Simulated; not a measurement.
## BP (F-43m): heat capacity C_V against temperature, fitted and tested on a withheld row

System: BP (F-43m), 1 B and 1 P in the cell. Cell as run: a = 3.175, b = 3.175, c = 3.175 Å, angles 60.0, 60.0, 60.0°, 2 atoms. From the study “BP (F-43m): phonons and vibrational spectra”.

Method: DFT LDA, scalar-relativistic, plane waves, PAW; PAW set soft_1. Settings shared by all rows: cutoff 420 eV, 12×12×12 k-mesh, 4×4×4 q-mesh, fixed occupations, PAW set soft 1. The program's warnings: phonon interpolation lacks quadrupole term. Without the field, the optical modes at Γ form one degenerate level at 821 cm⁻¹. With the macroscopic field of the longitudinal modes the top of the zone-centre spectrum lies at 828 cm⁻¹, against 821 cm⁻¹ without it. These are harmonic frequencies at zero temperature: anharmonic shifts, linewidths and thermal expansion are left out.

Harmonic thermodynamic functions per atom, from the density of states. Interpolated from a 4×4×4 q mesh.

The table, with one value held back:

| temperature (K) | heat capacity C_V (J/mol-atom/K) |
| --- | --- |
| 0 | 0.00 |
| 50 | 0.38 |
| 100 | 2.92 |
| 200 | 9.34 |
| 300 | 14.47 |
| 400 | 17.82 |
| 500 | 19.91 |
| 600 | 21.24 |
| 700 | 22.12 |
| 800 | ? |
| 900 | 23.17 |
| 1000 | 23.49 |

Q: Fit the rows given and predict the heat capacity C_V at temperature = 800 K.

**Law.** At high temperature the harmonic heat capacity approaches 3R as C_V = 3R (1 − Θ²/20T²), a straight line in 1/T², with Θ the second-moment Debye temperature. Only rows above 0.85 × 3R are used. In symbols, C_V = c0 + c1 (10⁴/T²), with heat capacity C_V in J/mol-atom/K.

**Fit.** Least squares on 4 rows: the means are 0.017633 for 10⁴/T² and 22.505 for the value; the sums about the means are Sxx = 1.9684e-4 and Sxy = -0.0249362. So c1 = Sxy/Sxx = -126.685 and c0 = 22.505 − c1 × 0.017633 = 24.7388.

| temperature (K) | 10⁴/T² | computed | fit | computed − fit |
| --- | --- | --- | --- | --- |
| 600 | 0.027778 | 21.24 | 21.220 | 0.020 |
| 700 | 0.020408 | 22.12 | 22.153 | -0.033 |
| 900 | 0.012346 | 23.17 | 23.175 | -0.005 |
| 1000 | 0.01 | 23.49 | 23.472 | 0.018 |

The intercept, 24.74, stands against 3R = 24.94 J/(mol K). From the slope, Θ = √(−20 × 10⁴ c1 / c0) = 1010 K. The 1/T⁴ term that the line leaves out flattens the slope, so this Θ is somewhat low.

**Prediction.** At temperature = 800 K, 10⁴/T² = 0.015625, so the law predicts 22.759 J/mol-atom/K. The computed value is 22.73 J/mol-atom/K, 0.029 below the prediction (0.1 % of it). The row lies between fitted rows, so this is an interpolation. The miss is 1.4 times the rms residual of the fit, 0.022.

Cost of the run (DFPT phonons, LDA, BP, 2 atoms, k-mesh 12×12×12, cutoff 420 eV, q-mesh 4×4×4): 34 s of wall time on 4 threads of Intel Xeon Platinum 8488C (Sapphire Rapids), shared host.

[Hosts, paths, dates, database ids (printed as entryN), source tags and the programs' standing remarks are cut or masked in the printed files.]
